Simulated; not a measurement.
## CsGeCl3 (R3m): V_Cs, q = +1

Aim: the structure, spin and electronic states of V_Cs in CsGeCl3 (R3m) with charge +1. The model is a cell of 40 host atoms with 1 Cs taken out.

Method: plane-wave PAW DFT, PBEsol; relaxation and single points of a defect supercell at fixed charge in a uniform background.

## (1) Starting point

The cell holds 39 atoms: 8 Ge, 24 Cl and 7 Cs. Cell: a = 10.572 Å, b = 10.572 Å, c = 10.572 Å, α = 89.7°, β = 89.7°, γ = 89.7°. It derives from CsGeCl3 (space group R3m). Nearest the centre at fractional (0.498, 0.498, 0.498): Cl9 at 3.73 Å, Cl8 at 3.73 Å, Cl22 at 3.73 Å, Cl12 at 3.73 Å, Cl23 at 3.73 Å, Cl14 at 3.73 Å, Cl32 at 3.73 Å, Cl19 at 3.73 Å. The cell carries charge +1.

Structure file:

```xyz
39
Lattice="7.4566 4.3051 6.1350 -7.4566 4.3051 6.1350 0.0000 -8.6102 6.1350" Properties=species:S:1:pos:R:3 pbc="T T T"
Ge    0.0000    0.0000    4.6722
Cl    0.0000   -2.0391    5.9905
Cl   -1.7659    1.0195    5.9905
Cl    1.7659    1.0195    5.9905
Cs    0.0000   -4.3051   12.2275
Ge    0.0000   -4.3051    7.7397
Cl    0.0000   -6.3442    9.0580
Cl   -1.7659   -3.2856    9.0580
Cl    1.7659   -3.2856    9.0580
Cs   -3.7283    2.1525   12.2275
Ge   -3.7283    2.1525    7.7397
Cl   -3.7283    0.1135    9.0580
Cl   -5.4942    3.1721    9.0580
Cl   -1.9624    3.1721    9.0580
Cs   -3.7283   -2.1525   15.2950
Ge   -3.7283   -2.1525   10.8071
Cl   -3.7283   -4.1916   12.1254
Cl   -5.4942   -1.1330   12.1254
Cl   -1.9624   -1.1330   12.1254
Cs    3.7283    2.1525   12.2275
Ge    3.7283    2.1525    7.7397
Cl    3.7283    0.1135    9.0580
Cl    1.9624    3.1721    9.0580
Cl    5.4942    3.1721    9.0580
Cs    3.7283   -2.1525   15.2950
Ge    3.7283   -2.1525   10.8071
Cl    3.7283   -4.1916   12.1254
Cl    1.9624   -1.1330   12.1254
Cl    5.4942   -1.1330   12.1254
Cs    0.0000    4.3051   15.2950
Ge    0.0000    4.3051   10.8071
Cl    0.0000    2.2660   12.1254
Cl   -1.7659    5.3246   12.1254
Cl    1.7659    5.3246   12.1254
Cs    0.0000    0.0000   18.3625
Ge    0.0000    0.0000   13.8746
Cl    0.0000   -2.0391   15.1929
Cl   -1.7659    1.0195   15.1929
Cl    1.7659    1.0195   15.1929
```

Screening for the image-charge correction: ε∞ = (5.05, 5.05, 4.92), ε0 = (20.45, 20.45, 16.14), computed on the host (DFPT, PBEsol).

The cell's shortest repeat is 10.6 Å.

Spin is on, and the cell's moment is fixed at 2 μB.

## (2) Relaxation, PBEsol

Random displacements of about 0.05 Å break the site symmetry at the start, so that the relaxation can reach a distorted minimum if there is one. Forces are taken at one point at (¼, ¼, ¼). The cell holds 1 electron fewer than the neutral one, with a uniform background that keeps it neutral on the whole. The moment is locked at 2 μB to get this spin state; other moments, where tried, are runs of their own.

qp1_M2.relax/input.yaml reads:

```yaml
crystal:
  lattice:
    - [3.72831768, 2.15254522, 3.06748203]
    - [-3.72831768, 2.15254522, 3.06748203]
    - [0.0, -4.30509043, 3.06748203]
  atoms:
    - { symbol: Cs, position: [0.99539205, 0.99539205, 0.99539205] }
    - { symbol: Ge, position: [0.50771041, 0.50771041, 0.50771041] }
    - { symbol: Cl, position: [0.4930849, 0.4930849, 0.96672776] }
    - { symbol: Cl, position: [0.4930849, 0.96672776, 0.4930849] }
    - { symbol: Cl, position: [0.96672776, 0.4930849, 0.4930849] }
  supercell: [2, 2, 2]
  defects: [{ vacancy: 0 }]
total_charge: 1
basis:
  ecutwfc: 420
  xc_grid: 2
hamiltonian:
  xc: pbesol
kpoints:
  mp_grid: { grid: [1, 1, 1], shift: [0.25, 0.25, 0.25] }
magnetization:
  spin_polarized: true
  initial_magnetization: 2
  spin_locking: { lock_magnetization: hard }
scf:
  occupations: { method: fixed }
  max_iter: 60
output:
  forces: true
  charged_corrections:
    epsilon: [5.05, 5.05, 4.92]
    static_epsilon: [20.45, 20.45, 16.14]
relax:
  f_tol: 0.02
  max_steps: 80
  random_displacement: { amplitude: 0.05, seed: 3123 }
checkpoint:
  write: "../qp1_M2.relax.run"
  compress: false
  write_wavefunctions: true
  write_every: 100000
```

Command:

```console
dft run input.yaml --threads 4 --pin off --max-ram 6594MiB --backend cpu --events-out ev --progress --plain --runs-dir out
```

Numbers of over 12 decimals in the logs are rounded to 6 here.

The program printed:

```text
[... repeated set-up lines and file paths are left out, and long positions are rounded to six places ...]
Engine: dft, aarch64-unknown-linux-gnu
Pseudopotentials: kind: paw
Pseudopotential: Ge, paw, valence charge 14, recommended cutoff 420 eV (normal), Ge.paw
Pseudopotential: Cl, paw, valence charge 7, recommended cutoff 420 eV (normal), Cl.paw
Pseudopotential: Cs, paw, valence charge 9, recommended cutoff 420 eV (normal), Cs.paw
Functional definition: PBEsol
  exchange = pbesol_x
  correlation = pbesol_c
Crystal: 39 atoms, lattice volume = 1181.649 Å³
Basis set: ecut = 420 eV, 23073 PW (Γ), exchange–correlation on 144×144×144 points (8 copies of the dense FFT grid, shifted against one another)
Bands: 211, of which v1, the nominal top of the filled ones, is band 171 counted from 1 (170 counted from 0)
Symmetry: 1 space group operations
k-points: 1
Non-local potential: Ge, projectors of the file, l = 0: 2, l = 1: 2, l = 2: 3, l = 3: 1
Non-local potential: Cl, projectors of the file, l = 0: 2, l = 1: 2, l = 2: 2
Non-local potential: Cs, projectors of the file, l = 0: 3, l = 1: 2, l = 2: 2, l = 3: 2
PAW form: soft (Blöchl's): semilocal exchange-correlation on the pseudo side does not see the compensation charge
PAW frozen core: Ge, regenerated for the run's functional, and the local potential with it (the file was generated under x = pbe(κ = 0.804, μ = 0.219515), c = pbe(β = 0.066725))
PAW frozen core: Cl, regenerated for the run's functional, and the local potential with it (the file was generated under x = pbe(κ = 0.804, μ = 0.219515), c = pbe(β = 0.066725))
PAW frozen core: Cs, regenerated for the run's functional, and the local potential with it (the file was generated under x = pbe(κ = 0.804, μ = 0.219515), c = pbe(β = 0.066725))
PAW one-centre angular grid: Ge, 590 points (default); XC on 64 Gauss nodes
PAW one-centre angular grid: Cl, 110 points (default); XC on 64 Gauss nodes
PAW one-centre angular grid: Cs, 194 points (default); XC on 64 Gauss nodes
Initial density: superposition of atomic densities (chi_scale 0.1, normalization cell, long waves kept (reshape's long-wave potential 0.24 eV rms))
Starting moments: Σ|m| = 2 μB on 39 of 39 sites
Initial wavefunctions: pseudopotential atomic-orbital guess
Functional: x = pbesol(κ = 0.804, μ = 0.123457), c = pbesol(β = 0.046)
SCF iter   1: F=—  HF=-98654.230902 eV  |F-HF|=—  |Δ(HF+E_count)|=         —  Δρ=2.06e-2 (↑1.77e-2 ↓2.06e-2)  dr2=3.19e1  dr2_m=8.89e-2  M=2.000 μB ∫|m|=2.051 μB  β_m=0.30  ethr=3.10e-3  ⟨swp⟩=5.0  Hψ=1316  notcnv=0  defer=72
preconditioner: auto → Resta (q_TF=auto, 2.219 Å⁻¹)  ε∞=3.6  [insulator: Δε(μ)=0.013 eV  Ē_g=10.555 eV  n_scr=214 (ndim 8)  ℏωp=17.0 eV  f_vac=0.041  ε∞_Penn≈3.6]
spin=Collinear: Resta preconditioning applied to the charge; magnetization (m = ρ↑ − ρ↓) channel mixes plain (no charge-response kernel on spin).
SCF iter   2: F=—  HF=-98646.961929 eV  |F-HF|=—  |Δ(HF+E_count)|=    7.27e0  Δρ=1.26e-2 (↑1.04e-2 ↓1.26e-2)  dr2=1.31e1  dr2_m=4.97e-2  M=2.000 μB ∫|m|=2.064 μB  β_m=0.52  ethr=3.10e-3  ⟨swp⟩=3.0  Hψ=813  notcnv=0  defer=72
SCF iter   3: F=—  HF=-98641.703700 eV  |F-HF|=—  |Δ(HF+E_count)|=    5.26e0  Δρ=5.08e-3 (↑2.98e-3 ↓5.08e-3)  dr2=2.08e0  dr2_m=3.60e-2  M=2.000 μB ∫|m|=2.091 μB  β_m=0.58  ethr=3.10e-3  ⟨swp⟩=2.5  Hψ=628  notcnv=0  defer=74
SCF iter   4: F=—  HF=-98641.091003 eV  |F-HF|=—  |Δ(HF+E_count)|=   6.13e-1  Δρ=2.71e-3 (↑1.57e-3 ↓2.71e-3)  dr2=5.68e-1  dr2_m=1.18e-2  M=2.000 μB ∫|m|=2.090 μB  β_m=0.60  ethr=6.07e-4  ⟨swp⟩=2.5  Hψ=614  notcnv=0  defer=76
SCF iter   5: F=—  HF=-98640.974644 eV  |F-HF|=—  |Δ(HF+E_count)|=   1.16e-1  Δρ=2.53e-3 (↑9.41e-4 ↓2.53e-3)  dr2=2.96e-1  dr2_m=1.36e-2  M=2.000 μB ∫|m|=2.095 μB  β_m=0.56  ethr=1.66e-4  ⟨swp⟩=3.0  Hψ=664  notcnv=0  defer=76
SCF iter   6: F=—  HF=-98640.956729 eV  |F-HF|=—  |Δ(HF+E_count)|=   1.79e-2  Δρ=1.62e-3 (↑6.24e-4 ↓1.62e-3)  dr2=1.07e-1  dr2_m=5.67e-3  M=2.000 μB ∫|m|=2.094 μB  β_m=0.55  ethr=8.65e-5  ⟨swp⟩=2.5  Hψ=465  notcnv=0  defer=76
SCF iter   7: F=—  HF=-98640.952669 eV  |F-HF|=—  |Δ(HF+E_count)|=   4.06e-3  Δρ=6.58e-4 (↑2.97e-4 ↓6.58e-4)  dr2=1.68e-2  dr2_m=9.76e-4  M=2.000 μB ∫|m|=2.094 μB  β_m=0.67  ethr=3.13e-5  ⟨swp⟩=2.5  Hψ=362  notcnv=0  defer=76
SCF iter   8: F=—  HF=-98640.954898 eV  |F-HF|=—  |Δ(HF+E_count)|=   2.23e-3  Δρ=4.06e-4 (↑1.20e-4 ↓4.06e-4)  dr2=6.12e-3  dr2_m=4.64e-4  M=2.000 μB ∫|m|=2.096 μB  β_m=0.72  ethr=4.91e-6  ⟨swp⟩=2.5  Hψ=693  notcnv=0  defer=76
SCF iter   9: F=—  HF=-98640.956069 eV  |F-HF|=—  |Δ(HF+E_count)|=   1.17e-3  Δρ=2.02e-4 (↑5.57e-5 ↓2.02e-4)  dr2=1.66e-3  dr2_m=1.03e-4  M=2.000 μB ∫|m|=2.096 μB  β_m=0.62  ethr=1.79e-6  ⟨swp⟩=1.5  Hψ=424  notcnv=0  defer=76
SCF iter  10: F=—  HF=-98640.956088 eV  |F-HF|=—  |Δ(HF+E_count)|=   1.86e-5  Δρ=9.59e-5 (↑3.11e-5 ↓9.59e-5)  dr2=3.49e-4  dr2_m=2.22e-5  M=2.000 μB ∫|m|=2.096 μB  β_m=0.62  ethr=4.85e-7  ⟨swp⟩=2.0  Hψ=363  notcnv=0  defer=76
SCF iter  11: F=—  HF=-98640.956122 eV  |F-HF|=—  |Δ(HF+E_count)|=   3.40e-5  Δρ=4.47e-5 (↑1.45e-5 ↓4.47e-5)  dr2=1.09e-4  dr2_m=4.69e-6  M=2.000 μB ∫|m|=2.096 μB  β_m=0.62  ethr=1.02e-7  ⟨swp⟩=2.0  Hψ=657  notcnv=0  defer=76
SCF iter  12: F=—  HF=-98640.956132 eV  |F-HF|=—  |Δ(HF+E_count)|=   1.07e-5  Δρ=2.25e-5 (↑7.69e-6 ↓2.25e-5)  dr2=2.83e-5  dr2_m=1.18e-6  M=2.000 μB ∫|m|=2.096 μB  β_m=0.64  ethr=3.17e-8  ⟨swp⟩=2.0  Hψ=574  notcnv=0  defer=76
SCF iter  13: F=—  HF=-98640.956130 eV  |F-HF|=—  |Δ(HF+E_count)|=   2.65e-6  Δρ=1.43e-5 (↑4.73e-6 ↓1.43e-5)  dr2=1.05e-5  dr2_m=4.69e-7  M=2.000 μB ∫|m|=2.096 μB  β_m=0.59  ethr=2.92e-9  ⟨swp⟩=3.0  Hψ=1109  notcnv=0
SCF iter  14: F=—  HF=-98640.956126 eV  |F-HF|=—  |Δ(HF+E_count)|=   3.84e-6  Δρ=9.22e-6 (↑2.75e-6 ↓9.22e-6)  dr2=3.41e-6  dr2_m=2.45e-7  M=2.000 μB ∫|m|=2.096 μB  β_m=0.57  ethr=2.92e-9  ⟨swp⟩=3.0  Hψ=1070  notcnv=0
SCF iter  15: F=-98640.956125 eV  HF=-98640.956125 eV  |F-HF|=3.86e-7  |Δ(HF+E_count)|=   7.64e-7  Δρ=2.31e-6 (↑1.43e-6 ↓2.31e-6)  dr2=2.78e-7  dr2_m=1.68e-8  M=2.000 μB ∫|m|=2.096 μB  ethr=9.97e-10  ⟨swp⟩=3.0  Hψ=774  notcnv=0
SCF 1 converged in 15 iterations: F = -98640.956125 eV  dr2 = 2.78e-7
  greatest PAW one-centre occupation: 0.999 electrons in one spin orbital (limit 2), on the Ge atom at site 15 (counted from 0), in its partial waves of l = 2
relax step   1: F+E_penalty+E_count = -98640.95612477 eV  Δ(F+E_penalty+E_count) = +0.000e0 eV  max|allowed force component| = 8.197e-1 eV/Å  Δτ_max = 0.0000 Å  (15 SCF iters, dr2 threshold 1.00e-5 eV, accepted)
[... the SCF cycles and remarks between the steps are left out from here to the last step ...]
[...]
relax step  11: F+E_penalty+E_count = -98641.43381606 eV  Δ(F+E_penalty+E_count) = -6.842e-4 eV  max|allowed force component| = 1.492e-2 eV/Å  Δτ_max = 0.0119 Å  (8 SCF iters, accepted)
NSCF: frozen V_eff on 1 k-points
the band table was solved once a step of the walk had ended and its energy, with any forces and stress, was formed, with the checks that follow a solve (2037 applications of the Hamiltonian). They found nothing against the state; [...]
SCF converged after 8 iterations
Stability checked in part: among states of this total moment the steps that led to this state did not find it unstable. No probe was made; neither looks for a lower state of another moment (fixed_total_moment; see scf.lower_state_search)
Magnetization: 2.0000 μB (172.0000 up, 170.0000 down)
Absolute magnetization: 2.0377 μB (∫|ρ↑−ρ↓|, with the PAW one-centre terms)
Spin contamination: 0.0017 ħ² per cell (⟨S²⟩ above its minimum at these occupations)
Per-site moments (μB) at R_I (Å): [(0.113294, 0.959079), (0.056115, 0.959841), (0.049746, 0.959079), [... 36 left out ...]
Free energy (F): -98641.433816 eV
Harris-Foulkes:  -98641.433816 eV  (|F-HF|=2.05e-9)
Internal energy: -98641.433816 eV  (E = F + TS)
E sigma→0 (E₀):  -98641.433816 eV
Fermi energy:    3.323211 (↑ 3.451158, ↓ 3.007111) eV
--- Per-component energies (eV) ---
  E_band       = -2554.194727
  E_kinetic    = 5712.453074
  E_local      = -33088.231663  (includes V_loc(G=0)·N_el)
  E_nonlocal   = 4239.186915
  E_hartree    = 13695.143373
  E_xc         = -4336.709687
  E_vxc        = -4291.820537  (∫ρ·V_xc dr)
  E_paw        = -66078.167192  (= ΣΔE_a)
  E_vpaw       = -2516.075802  (= ΣTr[D̂ρ^β])
  E_aug_tail   = 0.004820  (compensation charges beyond the density's cutoff)
  E_ewald      = -18795.348438
  E_core_change = 10.234981  (= ΣΔE_core)
  E_smearing   = -0.000000  (= −TS)
  E_closure    = 0.000000  (closes the sum)
  E_deformation_potential = 10.322776  (in the stress; not in F)
  Σ components = -98641.433816   (vs F -98641.433816, Δ=0.00e0)
--- Forces (eV/Å), atoms counted from 1 ---
  atom   1  Ge     0.00488210     0.00386853     0.00239584
  atom   2  Cl    -0.00062595     0.00263330    -0.00361116
  atom   3  Cl     0.00465523    -0.00180410    -0.00305744
  atom   4  Cl    -0.00336694    -0.00144460    -0.00188814
  atom   5  Cs    -0.00074006    -0.00397551    -0.00007557
  atom   6  Ge    -0.00005169    -0.00379689     0.00332672
  atom   7  Cl    -0.00072444    -0.00018415     0.00240969
  atom   8  Cl     0.00012411     0.00123783    -0.00269456
  atom   9  Cl    -0.00401414    -0.00002783    -0.00135685
  atom  10  Cs     0.00205680    -0.00066729     0.00239436
  atom  11  Ge     0.00200474     0.00719518    -0.01085864
  atom  12  Cl    -0.00054267    -0.00733692     0.00888484
  atom  13  Cl    -0.00909998     0.00515481     0.00759519
  atom  14  Cl     0.00673505    -0.00200962     0.00330210
  atom  15  Cs    -0.00119295    -0.00204427    -0.00219805
  atom  16  Ge    -0.00764714    -0.00111932    -0.00289126
  atom  17  Cl     0.00174542     0.00037014    -0.00424167
  atom  18  Cl     0.00280860    -0.00112147     0.00176068
  atom  19  Cl     0.00424804     0.00682142     0.00226438
  atom  20  Cs    -0.00464041    -0.00173410    -0.00483052
  atom  21  Ge     0.00139546     0.00305622    -0.00088491
  atom  22  Cl     0.00180404    -0.00751529     0.00447569
  atom  23  Cl     0.00551806    -0.00593202    -0.00324666
  atom  24  Cl     0.00225311     0.00396460     0.00306187
  atom  25  Cs    -0.00093544     0.00263722     0.00241965
  atom  26  Ge     0.00248637     0.00570652    -0.01492501
  atom  27  Cl     0.00161504    -0.00092317     0.00224972
  atom  28  Cl    -0.00837012     0.00303699     0.00871340
  atom  29  Cl     0.00413185     0.00023445     0.00593896
  atom  30  Cs    -0.00263504    -0.00097157    -0.00253728
  atom  31  Ge    -0.00159616     0.00326938     0.00502396
  atom  32  Cl    -0.00353054    -0.00096959     0.00414555
  atom  33  Cl     0.00244529     0.00034873    -0.00492482
  atom  34  Cl    -0.00494143    -0.00026373    -0.00443615
  atom  35  Cs    -0.00118256     0.00049577    -0.00237974
  atom  36  Ge    -0.00103427    -0.00825603     0.00830653
  atom  37  Cl     0.00077473     0.00248445    -0.00382219
  atom  38  Cl     0.00143945    -0.00188743    -0.00253071
  atom  39  Cl     0.00372895     0.00145437    -0.00130149
  max |Σ_I F_I| component: 2.37e-5 eV/Å
--- Charged-cell corrections in eV (Makov–Payne, q = +1.000 e, ε = [20.450, 20.450, 16.140]) ---
  F (periodic)     = -98641.433816  (uncorrected; the corrections below are reported, never added to it)
  E_corr1          = +0.102366  (monopole, q²α_M/2ε̄L, of the cell on which ε is isotropic)
  F Makov-Payne    = -98641.331450  (F + E_corr1; no measured alignment; for a localised charge, not one spread in a band: unchecked)
  no potential alignment in this run, which stands beside a crystal: run the host's input off dft write-host-input, and read the two finished runs by dft place-levels (neither reads a slab, a wire or a sheet, whose cell leaves a vacuum)
--- Band table (eV) ---
  k-point 0 ↑: bands = ["-21.1305", "-21.1198", "-21.0958", "-21.0918", [... 203 left out ...] "9.7172", "9.7367", "9.8208", "9.8391"]
  k-point 0 ↓: bands = ["-21.0880", "-21.0833", "-21.0521", "-21.0470", [... 203 left out ...] "9.7311", "9.7497", "9.8410", "9.8566"]
--- Relaxed structure (11 steps of the walk, 10 accepted, 0 SCFs on fresh bases) ---
  F+E_penalty+E_count = -98641.43381606 eV   max|allowed force component| = 1.492e-2 eV/Å
  atoms:
    - { symbol: Ge, position: [0.262610, 0.257534, 0.255350] }
    - { symbol: Cl, position: [0.240002, 0.240114, 0.473780] }
    - { symbol: Cl, position: [0.240114, 0.475879, 0.239026] }
    - { symbol: Cl, position: [0.481873, 0.238408, 0.238680] }
    - { symbol: Cs, position: [0.499717, 0.501543, 0.995051] }
    - { symbol: Ge, position: [0.258553, 0.257450, 0.764604] }
    - { symbol: Cl, position: [0.237786, 0.239724, 0.988868] }
    - { symbol: Cl, position: [0.244414, 0.478765, 0.755359] }
    - { symbol: Cl, position: [0.479122, 0.241464, 0.758595] }
    - { symbol: Cs, position: [0.497497, 0.997991, 0.498309] }
    - { symbol: Ge, position: [0.260795, 0.759755, 0.259383] }
    - { symbol: Cl, position: [0.247439, 0.752829, 0.481823] }
    - { symbol: Cl, position: [0.239738, 0.985344, 0.244110] }
    - { symbol: Cl, position: [0.483311, 0.759082, 0.239376] }
    - { symbol: Cs, position: [0.499965, 0.995890, 0.996329] }
    - { symbol: Ge, position: [0.258840, 0.760049, 0.756666] }
    - { symbol: Cl, position: [0.241730, 0.746955, 0.980067] }
    - { symbol: Cl, position: [0.242499, 0.983983, 0.742479] }
    - { symbol: Cl, position: [0.480753, 0.752573, 0.753351] }
    - { symbol: Cs, position: [1.003563, 0.496419, 0.497860] }
    - { symbol: Ge, position: [0.753910, 0.262984, 0.259992] }
    - { symbol: Cl, position: [0.750287, 0.244154, 0.480614] }
    - { symbol: Cl, position: [0.750025, 0.485092, 0.238358] }
    - { symbol: Cl, position: [0.977894, 0.242826, 0.243075] }
    - { symbol: Cs, position: [0.995614, 0.495375, 0.997151] }
    - { symbol: Ge, position: [0.758477, 0.261991, 0.755129] }
    - { symbol: Cl, position: [0.750263, 0.242153, 0.979878] }
    - { symbol: Cl, position: [0.750214, 0.485945, 0.753556] }
    - { symbol: Cl, position: [0.983222, 0.246699, 0.742690] }
    - { symbol: Cs, position: [0.996976, 0.998080, 0.493559] }
    - { symbol: Ge, position: [0.755823, 0.753134, 0.264887] }
    - { symbol: Cl, position: [0.745710, 0.746339, 0.487580] }
    - { symbol: Cl, position: [0.747686, 0.977579, 0.244545] }
    - { symbol: Cl, position: [0.979389, 0.743072, 0.246522] }
    - { symbol: Cs, position: [0.993971, 0.995929, 0.998773] }
    - { symbol: Ge, position: [0.760717, 0.755174, 0.751865] }
    - { symbol: Cl, position: [0.745696, 0.745686, 0.975827] }
    - { symbol: Cl, position: [0.745132, 0.978449, 0.741849] }
    - { symbol: Cl, position: [0.983689, 0.742798, 0.741722] }
```

It took 3.6 min on 4 threads of Arm Neoverse V2, shared host; peak memory 2.7 GiB; 14 min of CPU time.

Relaxation path:

```
step  energy less that of the first step (eV)  largest force component (eV/Å)
   1                                   0.0000                          0.8197
   2                                  -0.3271                          0.3428
   3                                  -0.4377                          0.1832
   4                                  -0.4627                          0.0712
   5                                  -0.4516                          0.1318
   6                                  -0.4703                          0.0311
   7                                  -0.4727                          0.0319
   8                                  -0.4744                          0.0239
   9                                  -0.4761                          0.0139
  10                                  -0.4770                          0.0245
  11                                  -0.4777                          0.0149
```

Relaxation step 5 was tried and not accepted.

The atoms that moved most (Å, from the sites as typed, ahead of the random displacement, the mean shift of all atoms taken out):

```
atom      dx      dy      dz  length
Cl14  -0.094   0.114   0.035   0.151
 Cl9   0.006  -0.146   0.019   0.147
 Cl2  -0.001   0.025  -0.136   0.139
 Ge6   0.008  -0.059   0.119   0.133
 Cl7  -0.014  -0.116  -0.060   0.132
 Cl3   0.008   0.003  -0.130   0.130
Ge31   0.020  -0.091   0.077   0.121
 Cl4   0.050   0.024  -0.105   0.119
```

The relaxed structure:

```xyz
39
Lattice="7.4566 4.3051 6.1350 -7.4566 4.3051 6.1350 0.0000 -8.6102 6.1350" Properties=species:S:1:pos:R:3 pbc="T T T"
Ge    0.0379    0.0407    4.7576
Cl   -0.0008   -2.0124    5.8521
Cl   -1.7580    1.0244    5.8590
Cl    1.8154    1.0458    5.8832
Cs   -0.0136   -4.2571   12.2473
Ge    0.0082   -4.3619    7.8565
Cl   -0.0145   -6.4586    8.9962
Cl   -1.7475   -3.3904    9.0708
Cl    1.7721   -3.4295    9.0747
Cs   -3.7320    2.1477   12.2319
Ge   -3.7206    2.1602    7.8523
Cl   -3.7685    0.1577    9.0926
Cl   -5.5597    3.1723    9.0134
Cl   -2.0563    3.2875    9.0906
Cs   -3.6979   -2.1388   15.2895
Ge   -3.7373   -2.1286   10.8930
Cl   -3.7673   -4.1822   12.0782
Cl   -5.5290   -1.1128   12.0795
Cl   -2.0269   -1.1769   12.1882
Cs    3.7816    2.1709   12.2567
Ge    3.6607    2.1392    7.8337
Cl    3.7741    0.1430    9.0494
Cl    1.9755    3.2650    9.0397
Cl    5.4811    3.1624    8.9803
Cs    3.7301   -2.1668   15.2646
Ge    3.7021   -2.1086   10.8932
Cl    3.7888   -4.1645   12.1000
Cl    1.9706   -1.1665   12.2068
Cl    5.4920   -1.0998   12.1019
Cs   -0.0082    4.3393   15.2676
Ge    0.0201    4.2155   10.8825
Cl   -0.0047    2.2253   12.1450
Cl   -1.7142    5.3218   12.0847
Cl    1.7621    5.2928   12.0796
Cs   -0.0146   -0.0329   18.3354
Ge    0.0413    0.0524   13.9126
Cl    0.0001   -1.9815   15.1362
Cl   -1.7398    1.0327   15.1253
Cl    1.7962    1.0463   15.1424
```

The largest force component ends at 0.0149 eV/Å, within the tolerance of 0.02 eV/Å. The energy fell by 0.48 eV, counted from the randomly displaced start.

Neighbours of the ideal centre at the end:

```
atom  distance (Å)
Cl32         3.723
Cl12         3.772
Cl22         3.778
Cl28         3.811
 Cl8         3.815
Cl23         3.818
Cl19         3.829
 Cl9         3.861
 Cl2         3.872
 Cl3         3.878
Cl14         3.878
 Cl4         3.889
```

(Continued in part 2 of 2.)

[Logs are printed without paths, hosts, clocks, repeated set-up lines and the standing remarks that a program may print on its own settings, such as how far it seeks lower states.]

[Hosts, paths, dates, database ids (printed as entryN), source tags and the programs' standing remarks are cut or masked in the printed files.]

[A defect's name tells the site on which it was built; relaxed atoms can leave that site.]

[For some hosts the program warned that the k-mesh of the response run may be too coarse for force constants and the static dielectric constant; such warnings are not shown here.]
